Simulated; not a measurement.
The vibrational modes at Γ computed for ScS (Fm-3m), space group Fm-3m.

Computed with an electronic-structure code: DFT LDA, scalar-relativistic, plane waves, PAW; PAW set soft_1. Settings: cutoff 420 eV, 16×16×16 k-mesh, Methfessel-Paxton occupations, smearing width 0.2 eV, PAW set soft 1. With no gap, or one that is small against the smearing, the frequencies hang on the k mesh and the smearing, most of all near Kohn anomalies. The phonon runs are without spin polarisation, although the cell has an odd electron count. The PAW files were made for PBE and serve the other functionals too.

The database entry behind the starting cell differs from later determinations by our own check (about 0.5 % short, Sc-poor sample), so it need not match the best structure at ambient conditions.

Patterns of degenerate modes are one choice out of their space. The modes at Γ (shares of kinetic energy by element, %):

```tsv
mode	frequency (cm⁻¹)	symmetry	Sc %	S %
1	0.0	acoustic	58	42
2	0.0	acoustic	58	42
3	0.0	acoustic	58	42
4	338.3	T1u	42	58
5	338.3	T1u	42	58
6	338.3	T1u	42	58
```

Displacements in mode 5 (338.3 cm⁻¹), the largest set to 1:
```
Sc1  0.00 -0.71 -0.18
S2   0.00  1.00  0.26
```

Q: Describe the result.

2 atoms give 6 modes, of which three are translations at zero and 3 are optical. In the optical mode the centre of mass rests, so S takes the share M(Sc)/(M(S) + M(Sc)) = 58 % of the kinetic energy. The highest mode in this list at Γ, 338.3 cm⁻¹, has its largest share on S (58 % of the kinetic energy).

Run time: 11 s on 4 threads of Arm Neoverse V2, shared host (DFPT phonons, LDA, ScS, 2 atoms, k-mesh 16×16×16, cutoff 420 eV).

[Logs are printed without paths, hosts, clocks, repeated set-up lines and the standing remarks that a program may print on its own settings, such as how far it seeks lower states.]

[Hosts, paths, dates, database ids (printed as entryN), source tags and the programs' standing remarks are cut or masked in the printed files.]
